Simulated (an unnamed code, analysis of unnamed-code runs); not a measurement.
# Al_N (−1) in a 54-atom cell of AlN (F-43m)

Wanted: the geometry of Al_N at charge −1 in AlN (F-43m), and the states that it brings. We take a cell of 54 host atoms with 1 N taken out and 1 Al put in.

Program: the unnamed code. Level of theory: plane-wave PAW DFT, PBE; relaxation and single points of a defect supercell at fixed charge in a uniform background. Results are calculated unless marked as measured.

**1. Starting point**

The cell holds 54 atoms: 28 Al and 26 N. Cell: a = 9.339 Å, b = 9.339 Å, c = 9.339 Å, α = 60.0°, β = 60.0°, γ = 60.0°. It derives from AlN (space group F-43m). Nearest the centre at fractional (0.417, 0.417, 0.417): Al28 at 0.00 Å, Al29 at 1.91 Å, Al45 at 1.91 Å, Al33 at 1.91 Å, Al27 at 1.91 Å, N46 at 3.11 Å, N34 at 3.11 Å, N30 at 3.11 Å. The cell carries charge −1.

As a file:

```xyz
54
Lattice="0.0000 6.6037 6.6037 6.6037 0.0000 6.6037 6.6037 6.6037 0.0000" Properties=species:S:1:pos:R:3 pbc="T T T"
Al    0.0000    0.0000    0.0000
N     1.1006    1.1006    1.1006
Al    2.2012    2.2012    0.0000
N     3.3019    3.3019    1.1006
Al    4.4025    4.4025    0.0000
N     5.5031    5.5031    1.1006
Al    2.2012    0.0000    2.2012
N     3.3019    1.1006    3.3019
Al    4.4025    2.2012    2.2012
N     5.5031    3.3019    3.3019
Al    6.6037    4.4025    2.2012
N     7.7044    5.5031    3.3019
Al    4.4025    0.0000    4.4025
N     5.5031    1.1006    5.5031
Al    6.6037    2.2012    4.4025
N     7.7044    3.3019    5.5031
Al    8.8050    4.4025    4.4025
N     9.9056    5.5031    5.5031
Al    0.0000    2.2012    2.2012
N     1.1006    3.3019    3.3019
Al    2.2012    4.4025    2.2012
N     3.3019    5.5031    3.3019
Al    4.4025    6.6037    2.2012
N     5.5031    7.7044    3.3019
Al    2.2012    2.2012    4.4025
N     3.3019    3.3019    5.5031
Al    4.4025    4.4025    4.4025
Al    5.5031    5.5031    5.5031
Al    6.6037    6.6037    4.4025
N     7.7044    7.7044    5.5031
Al    4.4025    2.2012    6.6037
N     5.5031    3.3019    7.7044
Al    6.6037    4.4025    6.6037
N     7.7044    5.5031    7.7044
Al    8.8050    6.6037    6.6037
N     9.9056    7.7044    7.7044
Al    0.0000    4.4025    4.4025
N     1.1006    5.5031    5.5031
Al    2.2012    6.6037    4.4025
N     3.3019    7.7044    5.5031
Al    4.4025    8.8050    4.4025
N     5.5031    9.9056    5.5031
Al    2.2012    4.4025    6.6037
N     3.3019    5.5031    7.7044
Al    4.4025    6.6037    6.6037
N     5.5031    7.7044    7.7044
Al    6.6037    8.8050    6.6037
N     7.7044    9.9056    7.7044
Al    4.4025    4.4025    8.8050
N     5.5031    5.5031    9.9056
Al    6.6037    6.6037    8.8050
N     7.7044    7.7044    9.9056
Al    8.8050    8.8050    8.8050
N     9.9056    9.9056    9.9056
```

Screening for the image-charge correction: ε∞ = 4.64, ε0 = 8.51, computed on the host (DFPT, PBEsol, on the r2SCAN cell), and a cell off the functional's own equilibrium shifts the ionic part.

The cell's shortest repeat is 9.3 Å.

The run is spin-polarised, with the moment locked to 1 μB.

**2. Relaxing the atoms, PBE**

Each atom starts 0.05 Å or so off its site in a random direction: a symmetric start keeps its symmetry, and would miss off-centre moves and Jahn–Teller distortions. Forces are taken at the zone centre alone. The cell holds 1 electron more than the neutral one, with a uniform background that keeps it neutral on the whole. The electron count is odd, so at least one spin is unpaired; this run locks the moment at 1 μB.

Contents of qm1_M1.relax_smeared/input.yaml:

```yaml
crystal:
  lattice:
    - [0.0, 2.20124979, 2.20124979]
    - [2.20124979, 0.0, 2.20124979]
    - [2.20124979, 2.20124979, 0.0]
  atoms:
    - { symbol: Al, position: [0.0, 0.0, 0.0] }
    - { symbol: "N", position: [0.25, 0.25, 0.25] }
  supercell: [3, 3, 3]
  defects: [{ substitution: { at: 27, symbol: Al } }]
total_charge: -1
basis:
  ecutwfc: 420
  xc_grid: 2
hamiltonian:
  xc: pbe
  pseudopotentials: { kind: paw, paw: { folder: soft_1 } }
kpoints:
  mp_grid: { grid: [1, 1, 1] }
magnetization:
  spin_polarized: true
  initial_magnetization: 1
  spin_locking: { lock_magnetization: hard }
scf:
  occupations: { method: fermi_dirac, width: 0.01 }
  max_iter: 80
output:
  forces: true
  charged_corrections: { epsilon: 4.64, static_epsilon: 8.51 }
relax:
  f_tol: 0.01
  max_steps: 80
  random_displacement: { amplitude: 0.05, seed: 9922 }
checkpoint:
  write: "../qm1_M1.relax_smeared.run"
  compress: false
  write_wavefunctions: true
  write_every: 100000
```

Run with:

```
$ dft run input.yaml --threads 4 --pin off --max-ram 7536MiB --backend cpu --events-out ev --progress --plain --runs-dir out
```

Numbers of over 12 decimals in the logs are rounded to 6 here.

Log:

```text
[... repeated set-up lines and file paths are left out, and long positions are rounded to six places ...]
Engine: dft, aarch64-unknown-linux-gnu
Pseudopotentials: kind: paw
Pseudopotential: Al, paw, valence charge 3, recommended cutoff 420 eV (normal), soft_1/Al.paw
Pseudopotential: N, paw, valence charge 5, recommended cutoff 420 eV (normal), soft_1/N.paw
Functional definition: PBE
  parameter kappa = 0.804
  parameter beta = 0.066725
  exchange = pbe_x(kappa = kappa, mu = beta*pi^2/3)
  correlation = pbe_c(beta = beta)
Crystal: 54 atoms, lattice volume = 575.972 Å³
Basis set: ecut = 420 eV, 11191 PW (Γ), exchange–correlation on 128×128×128 points (8 copies of the dense FFT grid, shifted against one another)
Bands: 162, of which v1, the nominal top of the filled ones, is band 108 counted from 1 (107 counted from 0)
Symmetry: 1 space group operations
k-points: 1
Non-local potential: Al, projectors of the file, l = 0: 2, l = 1: 2, l = 2: 1
Non-local potential: N, projectors of the file, l = 0: 2, l = 1: 2, l = 2: 1
PAW form: soft (Blöchl's): semilocal exchange-correlation on the pseudo side does not see the compensation charge
PAW one-centre angular grid: Al, 110 points (default); XC on 64 Gauss nodes
PAW one-centre angular grid: N, 110 points (default); XC on 64 Gauss nodes
Initial density: superposition of atomic densities (chi_scale 0.1, normalization cell, long waves kept (reshape's long-wave potential 0.30 eV rms))
Starting moments: Σ|m| = 1 μB on 54 of 54 sites
Initial wavefunctions: pseudopotential atomic-orbital guess
Functional: x = pbe(κ = 0.804, μ = 0.219515), c = pbe(β = 0.066725)
SCF iter   1: F=—  HF=-25111.951000 eV  |F-HF|=—  |Δ(HF+E_count)|=         —  Δρ=6.48e-2 (↑6.48e-2 ↓6.39e-2)  dr2=1.26e2  dr2_m=7.78e-2  M=1.000 μB ∫|m|=1.013 μB  β_m=0.30  ethr=3.10e-3  ⟨swp⟩=6.0  Hψ=1440  notcnv=0  defer=56
preconditioner: auto → Resta (q_TF=auto, 2.315 Å⁻¹)  ε∞=3.8  [insulator: Δε(μ)=0.038 eV  Ē_g=13.537 eV  σ=0.010 eV  W_gap=0.74  n_scr=112 (ndim 8)  ℏωp=22.7 eV  f_vac=0.000  D(μ)=22.31/eV (n_scr^D=168)  ε∞_Penn≈3.8]
spin=Collinear: Resta preconditioning applied to the charge; magnetization (m = ρ↑ − ρ↓) channel mixes plain (no charge-response kernel on spin).
SCF iter   2: F=—  HF=-25083.450046 eV  |F-HF|=—  |Δ(HF+E_count)|=    2.85e1  Δρ=3.30e-2 (↑3.30e-2 ↓3.22e-2)  dr2=3.56e1  dr2_m=3.98e-2  M=1.000 μB ∫|m|=1.016 μB  β_m=0.44  ethr=3.10e-3  ⟨swp⟩=3.0  Hψ=614  notcnv=0  defer=96
SCF iter   3: F=—  HF=-25073.452398 eV  |F-HF|=—  |Δ(HF+E_count)|=    1.00e1  Δρ=1.32e-2 (↑1.32e-2 ↓1.31e-2)  dr2=2.90e0  dr2_m=1.44e-2  M=1.000 μB ∫|m|=1.059 μB  β_m=0.64  ethr=3.10e-3  ⟨swp⟩=3.0  Hψ=466  notcnv=0  defer=96
SCF iter   4: F=—  HF=-25073.126013 eV  |F-HF|=—  |Δ(HF+E_count)|=   3.26e-1  Δρ=4.41e-3 (↑2.90e-3 ↓4.41e-3)  dr2=2.68e-1  dr2_m=1.04e-2  M=1.000 μB ∫|m|=1.124 μB  β_m=0.66  ethr=1.35e-3  ⟨swp⟩=2.0  Hψ=474  notcnv=0  defer=96
SCF iter   5: F=—  HF=-25073.136591 eV  |F-HF|=—  |Δ(HF+E_count)|=   1.06e-2  Δρ=2.44e-3 (↑1.36e-3 ↓2.44e-3)  dr2=8.90e-2  dr2_m=3.53e-3  M=1.000 μB ∫|m|=1.133 μB  β_m=0.58  ethr=1.25e-4  ⟨swp⟩=2.5  Hψ=422  notcnv=0  defer=96
SCF iter   6: F=—  HF=-25073.133770 eV  |F-HF|=—  |Δ(HF+E_count)|=   2.82e-3  Δρ=5.55e-4 (↑3.72e-4 ↓5.55e-4)  dr2=4.41e-3  dr2_m=2.39e-4  M=1.000 μB ∫|m|=1.149 μB  β_m=0.69  ethr=4.14e-5  ⟨swp⟩=2.0  Hψ=350  notcnv=0  defer=96
SCF iter   7: F=—  HF=-25073.135763 eV  |F-HF|=—  |Δ(HF+E_count)|=   1.99e-3  Δρ=2.16e-4 (↑1.88e-4 ↓2.16e-4)  dr2=6.97e-4  dr2_m=3.81e-5  M=1.000 μB ∫|m|=1.156 μB  β_m=0.75  ethr=2.05e-6  ⟨swp⟩=2.0  Hψ=408  notcnv=0  defer=96
SCF iter   8: F=—  HF=-25073.136543 eV  |F-HF|=—  |Δ(HF+E_count)|=   7.80e-4  Δρ=7.81e-5 (↑6.92e-5 ↓7.81e-5)  dr2=1.12e-4  dr2_m=3.41e-6  M=1.000 μB ∫|m|=1.159 μB  β_m=0.70  ethr=3.24e-7  ⟨swp⟩=2.0  Hψ=498  notcnv=0  defer=96
SCF iter   9: F=—  HF=-25073.136545 eV  |F-HF|=—  |Δ(HF+E_count)|=   1.90e-6  Δρ=1.98e-5 (↑1.89e-5 ↓1.98e-5)  dr2=5.79e-6  dr2_m=5.97e-7  M=1.000 μB ∫|m|=1.160 μB  β_m=0.76  ethr=5.19e-8  ⟨swp⟩=2.0  Hψ=413  notcnv=0  defer=96
SCF iter  10: F=—  HF=-25073.136547 eV  |F-HF|=—  |Δ(HF+E_count)|=   2.22e-6  Δρ=2.07e-5 (↑8.97e-6 ↓2.07e-5)  dr2=4.43e-6  dr2_m=5.59e-7  M=1.000 μB ∫|m|=1.160 μB  β_m=0.76  ethr=1.16e-9  ⟨swp⟩=4.0  Hψ=846  notcnv=0
SCF iter  11: F=—  HF=-25073.136548 eV  |F-HF|=—  |Δ(HF+E_count)|=   5.11e-7  Δρ=1.39e-5 (↑4.31e-6 ↓1.39e-5)  dr2=1.68e-6  dr2_m=2.87e-7  M=1.000 μB ∫|m|=1.160 μB  β_m=0.87  ethr=1.16e-9  ⟨swp⟩=2.0  Hψ=857  notcnv=0
SCF iter  12: F=—  HF=-25073.136548 eV  |F-HF|=—  |Δ(HF+E_count)|=   4.70e-7  Δρ=1.13e-5 (↑1.96e-6 ↓1.13e-5)  dr2=1.11e-6  dr2_m=1.88e-7  M=1.000 μB ∫|m|=1.160 μB  β_m=0.93  ethr=7.81e-10  ⟨swp⟩=3.0  Hψ=710  notcnv=0
SCF iter  13: F=—  HF=-25073.136549 eV  |F-HF|=—  |Δ(HF+E_count)|=   4.51e-7  Δρ=5.00e-6 (↑2.38e-6 ↓5.00e-6)  dr2=2.60e-7  dr2_m=3.44e-8  M=1.000 μB ∫|m|=1.160 μB  β_m=0.97  ethr=5.18e-10  ⟨swp⟩=3.5  Hψ=792  notcnv=0
SCF iter  14: F=—  HF=-25073.136549 eV  |F-HF|=—  |Δ(HF+E_count)|=   1.06e-7  Δρ=3.42e-6 (↑1.90e-6 ↓3.42e-6)  dr2=1.48e-7  dr2_m=1.28e-8  M=1.000 μB ∫|m|=1.160 μB  β_m=0.87  ethr=1.21e-10  ⟨swp⟩=3.0  Hψ=710  notcnv=0
SCF iter  15: F=-25073.136549 eV  HF=-25073.136549 eV  |F-HF|=2.70e-9  |Δ(HF+E_count)|=   1.52e-9  Δρ=1.59e-6 (↑6.85e-7 ↓1.59e-6)  dr2=1.94e-8  dr2_m=4.75e-9  M=1.000 μB ∫|m|=1.160 μB  ethr=6.90e-11  ⟨swp⟩=3.0  Hψ=710  notcnv=0
SCF 1 converged in 15 iterations: F = -25073.136549 eV  dr2 = 1.94e-8
  greatest PAW one-centre occupation: 0.790 electrons in one spin orbital (limit 2), on the N atom at site 31 (counted from 0), in its partial waves of l = 0
relax step   1: F+E_penalty+E_count = -25073.13654880 eV  Δ(F+E_penalty+E_count) = +0.000e0 eV  max|allowed force component| = 6.187e0 eV/Å  Δτ_max = 0.0000 Å  (15 SCF iters, dr2 threshold 2.50e-6 eV, accepted)
[... the SCF cycles and remarks between the steps are left out from here to the last step ...]
relax step   2: F+E_penalty+E_count = -25078.60375729 eV  Δ(F+E_penalty+E_count) = -5.467e0 eV  max|allowed force component| = 2.109e0 eV/Å  Δτ_max = 0.1977 Å  (9 SCF iters, dr2 threshold 1.00e-4 eV, accepted)
relax step   3: F+E_penalty+E_count = -25079.65913752 eV  Δ(F+E_penalty+E_count) = -1.055e0 eV  max|allowed force component| = 6.811e-1 eV/Å  Δτ_max = 0.1629 Å  (8 SCF iters, dr2 threshold 1.00e-4 eV, accepted)
relax step   4: F+E_penalty+E_count = -25079.86832830 eV  Δ(F+E_penalty+E_count) = -2.092e-1 eV  max|allowed force component| = 2.217e-1 eV/Å  Δτ_max = 0.0769 Å  (5 SCF iters, dr2 threshold 4.84e-5 eV, accepted)
relax step   5: F+E_penalty+E_count = -25079.87844745 eV  Δ(F+E_penalty+E_count) = -1.012e-2 eV  max|allowed force component| = 5.439e-2 eV/Å  Δτ_max = 0.0182 Å  (8 SCF iters, dr2 threshold 5.13e-6 eV, accepted)
relax step   6: F+E_penalty+E_count = -25079.88022803 eV  Δ(F+E_penalty+E_count) = -1.781e-3 eV  max|allowed force component| = 2.588e-2 eV/Å  Δτ_max = 0.0098 Å  (9 SCF iters, dr2 threshold 1.85e-7 eV, accepted)
relax step   7: F+E_penalty+E_count = -25079.88058901 eV  Δ(F+E_penalty+E_count) = -3.610e-4 eV  max|allowed force component| = 1.408e-2 eV/Å  Δτ_max = 0.0054 Å  (8 SCF iters, accepted)
SCF iter   1: F=—  HF=-25079.880254 eV  |F-HF|=—  |Δ(HF+E_count)|=         —  Δρ=9.77e-5 (↑9.77e-5 ↓9.62e-5)  dr2=2.42e-4  dr2_m=5.24e-6  M=1.000 μB ∫|m|=1.238 μB  β_m=0.30  ethr=1.18e-6  ⟨swp⟩=5.0  Hψ=904  notcnv=0  defer=94
SCF iter   2: F=—  HF=-25079.880226 eV  |F-HF|=—  |Δ(HF+E_count)|=   2.81e-5  Δρ=6.91e-5 (↑6.91e-5 ↓6.57e-5)  dr2=1.03e-4  dr2_m=2.70e-6  M=1.000 μB ∫|m|=1.238 μB  β_m=0.59  ethr=1.13e-7  ⟨swp⟩=1.0  Hψ=374  notcnv=0  defer=94
SCF iter   3: F=—  HF=-25079.880206 eV  |F-HF|=—  |Δ(HF+E_count)|=   1.95e-5  Δρ=1.99e-5 (↑1.64e-5 ↓1.99e-5)  dr2=5.48e-6  dr2_m=3.62e-7  M=1.000 μB ∫|m|=1.238 μB  β_m=0.62  ethr=4.79e-8  ⟨swp⟩=2.0  Hψ=393  notcnv=0  defer=94
SCF iter   4: F=—  HF=-25079.880692 eV  |F-HF|=—  |Δ(HF+E_count)|=   4.86e-4  Δρ=6.32e-6 (↑5.94e-6 ↓6.32e-6)  dr2=4.28e-7  dr2_m=7.86e-8  M=1.000 μB ∫|m|=1.238 μB  β_m=0.70  ethr=2.55e-9  ⟨swp⟩=2.0  Hψ=413  notcnv=0  defer=94
iter 5 did not close the SCF: its close was put off for a magnetic moment that had not settled (scf_convergence_deferred on its scf_iter line)
SCF iter   5: F=-25079.880692 eV  HF=-25079.880692 eV  |F-HF|=2.44e-8  |Δ(HF+E_count)|=   3.05e-7  Δρ=3.80e-6 (↑1.93e-6 ↓3.80e-6)  dr2=9.24e-8  dr2_m=3.27e-8  M=1.000 μB ∫|m|=1.238 μB  β_m=0.85  ethr=4.65e-11  ⟨swp⟩=4.0  Hψ=925  notcnv=0
iter 6 did not close the SCF: its close was put off for a magnetic moment that had not settled (scf_convergence_deferred on its scf_iter line)
SCF iter   6: F=-25079.880692 eV  HF=-25079.880692 eV  |F-HF|=1.46e-9  |Δ(HF+E_count)|=   1.12e-7  Δρ=1.80e-6 (↑1.24e-6 ↓1.80e-6)  dr2=2.69e-8  dr2_m=7.30e-9  M=1.000 μB ∫|m|=1.238 μB  β_m=0.92  ethr=4.30e-11  ⟨swp⟩=2.0  Hψ=949  notcnv=0
iter 7 did not close the SCF: its close was put off for a magnetic moment that had not settled (scf_convergence_deferred on its scf_iter line)
SCF iter   7: F=-25079.880692 eV  HF=-25079.880692 eV  |F-HF|=6.45e-9  |Δ(HF+E_count)|=   2.95e-8  Δρ=9.77e-7 (↑6.97e-7 ↓9.77e-7)  dr2=1.23e-8  dr2_m=1.40e-9  M=1.000 μB ∫|m|=1.238 μB  β_m=0.89  ethr=1.25e-11  ⟨swp⟩=1.0  Hψ=859  notcnv=0
SCF iter   8: F=-25079.880692 eV  HF=-25079.880692 eV  |F-HF|=1.46e-11  |Δ(HF+E_count)|=   3.83e-9  Δρ=2.18e-7 (↑1.52e-7 ↓2.18e-7)  dr2=5.04e-10  dr2_m=9.59e-11  M=1.000 μB ∫|m|=1.238 μB  ethr=5.70e-12  ⟨swp⟩=1.0  Hψ=756  notcnv=0
SCF 8 converged in 8 iterations: F = -25079.880692 eV  dr2 = 5.04e-10
relax step   8: F+E_penalty+E_count = -25079.88069240 eV  Δ(F+E_penalty+E_count) = -1.034e-4 eV  max|allowed force component| = 5.668e-3 eV/Å  Δτ_max = 0.0043 Å  (8 SCF iters, accepted)
NSCF: frozen V_eff on 1 k-points
the band table was solved once a step of the walk had ended and its energy, with any forces and stress, was formed, with the checks that follow a solve (1663 applications of the Hamiltonian). They found nothing against the state; [...]
SCF converged after 8 iterations
Stability checked in part: among states of this total moment the steps that led to this state did not find it unstable. No probe was made; neither looks for a lower state of another moment (fixed_total_moment; see scf.lower_state_search)
Magnetization: 1.0000 μB (108.0000 up, 107.0000 down)
Absolute magnetization: 1.2447 μB (∫|ρ↑−ρ↓|, with the PAW one-centre terms)
Spin contamination: 0.0118 ħ² per cell (⟨S²⟩ above its minimum at these occupations)
Per-site moments (μB) at R_I (Å): [(1.9026347183118806e-5, 0.785287), (-0.000367755, 0.784378), (0.000971689, 0.758514), [... 51 left out ...]
Free energy (F): -25079.880692 eV
Harris-Foulkes:  -25079.880692 eV  (|F-HF|=1.46e-11)
Internal energy: -25079.880692 eV  (E = F + TS)
E sigma→0 (E₀):  -25079.880692 eV
Fermi energy:    10.382165 (↑ 10.314873, ↓ 10.388808) eV
--- Per-component energies (eV) ---
  E_band       = 435.220141
  E_kinetic    = 4162.914532
  E_local      = -5678.726811  (includes V_loc(G=0)·N_el)
  E_nonlocal   = 1183.290289
  E_hartree    = 2131.182540
  E_xc         = -2663.220339
  E_vxc        = -2856.030819  (∫ρ·V_xc dr)
  E_paw        = -16488.982287  (= ΣΔE_a)
  E_vpaw       = -638.614962  (= ΣTr[D̂ρ^β])
  E_aug_tail   = 0.022663  (compensation charges beyond the density's cutoff)
  E_ewald      = -7726.361279
  E_smearing   = -0.000000  (= −TS)
  E_closure    = 0.000000  (closes the sum)
  E_deformation_potential = -17.055799  (in the stress; not in F)
  Σ components = -25079.880692   (vs F -25079.880692, Δ=0.00e0)
--- Forces (eV/Å), atoms counted from 1 ---
  atom   1  Al    -0.00113970    -0.00011922    -0.00100316
  atom   2  N      0.00019711    -0.00160334     0.00039600
  [... 9 atoms left out ...]
  atom  12  N     -0.00133493    -0.00159936    -0.00083261
  [... 3 atoms left out ...]
  atom  16  N      0.00393397    -0.00266131    -0.00160643
  [... 10 atoms left out ...]
  atom  27  Al    -0.00088887    -0.00010725     0.00212677
  atom  28  Al     0.00566784    -0.00221592    -0.00142892
  atom  29  Al    -0.00121238     0.00101338     0.00083889
  atom  30  N      0.00021530     0.00094443     0.00075273
  [... 2 atoms left out ...]
  atom  33  Al    -0.00325037     0.00188148    -0.00008083
  atom  34  N     -0.00081884     0.00093657     0.00021345
  [... 10 atoms left out ...]
  atom  45  Al    -0.00131309    -0.00048647     0.00168041
  atom  46  N      0.00028907    -0.00169477     0.00032042
  [... 8 atoms left out ...]
  max |Σ_I F_I| component: 1.83e-5 eV/Å
--- Charged-cell corrections in eV (Makov–Payne, q = -1.000 e, ε = 8.510) ---
  F (periodic)     = -25079.880692  (uncorrected; the corrections below are reported, never added to it)
  E_corr1          = +0.293696  (monopole, q²α_M/2εL)
  F Makov-Payne    = -25079.586996  (F + E_corr1; no measured alignment; for a localised charge, not one spread in a band: unchecked)
  no potential alignment in this run, which stands beside a crystal: run the host's input off dft write-host-input, and read the two finished runs by dft place-levels (neither reads a slab, a wire or a sheet, whose cell leaves a vacuum)
--- Band table (eV) ---
  k-point 0 ↑: bands = ["-8.0387", "-6.8179", "-6.7875", "-6.7875", [... 154 left out ...] "17.5930", "17.6377", "18.0013", "18.0361"]
  k-point 0 ↓: bands = ["-8.0275", "-6.8210", "-6.7601", "-6.7601", [... 154 left out ...] "17.6044", "17.6832", "18.0103", "18.0757"]
--- Relaxed structure (8 steps of the walk, 8 accepted, 0 SCFs on fresh bases) ---
  F+E_penalty+E_count = -25079.88069240 eV   max|allowed force component| = 5.668e-3 eV/Å
  atoms:
    - { symbol: Al, position: [-0.001471, 0.002143, -0.000526] }
    - { symbol: N, position: [0.082345, 0.085545, 0.083159] }
    [... 9 atoms left out ...]
    - { symbol: N, position: [0.068651, 0.419264, 0.760788] }
    [... 3 atoms left out ...]
    - { symbol: N, position: [0.074752, 0.760200, 0.413760] }
    [... 10 atoms left out ...]
    - { symbol: Al, position: [0.322552, 0.314011, 0.323630] }
    - { symbol: Al, position: [0.416366, 0.417311, 0.416266] }
    - { symbol: Al, position: [0.312371, 0.324698, 0.706189] }
    - { symbol: N, position: [0.417297, 0.414712, 0.759267] }
    [... 2 atoms left out ...]
    - { symbol: Al, position: [0.322691, 0.707215, 0.323763] }
    - { symbol: N, position: [0.417311, 0.761784, 0.418317] }
    [... 10 atoms left out ...]
    - { symbol: Al, position: [0.706038, 0.324391, 0.313074] }
    - { symbol: N, position: [0.758608, 0.414603, 0.418246] }
    [... 8 atoms left out ...]
```

It took 88 s on 4 threads of Arm Neoverse N1, shared host; peak memory 0.88 GiB; 5.5 min of CPU time.

The steps of the relaxation:

```tsv
step	energy less that of the first step (eV)	largest force component (eV/Å)
1	0.0000	6.1874
2	-5.4672	2.1087
3	-6.5226	0.6811
4	-6.7318	0.2217
5	-6.7419	0.0544
6	-6.7437	0.0259
7	-6.7440	0.0141
8	-6.7441	0.0057
```

The atoms that moved most (Å, from the sites as typed, ahead of the random displacement, the mean shift of all atoms taken out):

```tsv
atom	dx	dy	dz	length
Al45	-0.200	0.131	0.200	0.312
Al27	-0.198	-0.130	-0.200	0.310
Al33	0.198	-0.128	0.196	0.307
Al29	0.197	0.128	-0.196	0.306
N44	-0.083	-0.020	0.083	0.119
N22	-0.083	0.020	-0.083	0.119
N34	0.082	0.020	0.081	0.117
N12	0.082	-0.021	-0.081	0.117
```

The largest force component ends at 0.0057 eV/Å, within the tolerance of 0.01 eV/Å. The energy fell by 6.74 eV, counted from the randomly displaced start.

Neighbours of Al28 at the end:

```tsv
atom	distance (Å)
Al45	2.210
Al27	2.210
Al33	2.211
Al29	2.212
N26	3.190
N40	3.190
N32	3.192
N24	3.193
N46	3.193
N10	3.195
N30	3.196
N16	3.196
N44	3.226
N22	3.228
N34	3.231
N12	3.233
```

[end of part 1 of 2]

[Logs are printed without paths, hosts, clocks, repeated set-up lines and the standing remarks that a program may print on its own settings, such as how far it seeks lower states.]

[Hosts, paths, dates, database ids (printed as entryN), source tags and the programs' standing remarks are cut or masked in the printed files.]

[A defect's name tells the site on which it was built; relaxed atoms can leave that site.]

[For some hosts the program warned that the k-mesh of the response run may be too coarse for force constants and the static dielectric constant; such warnings are not shown here.]
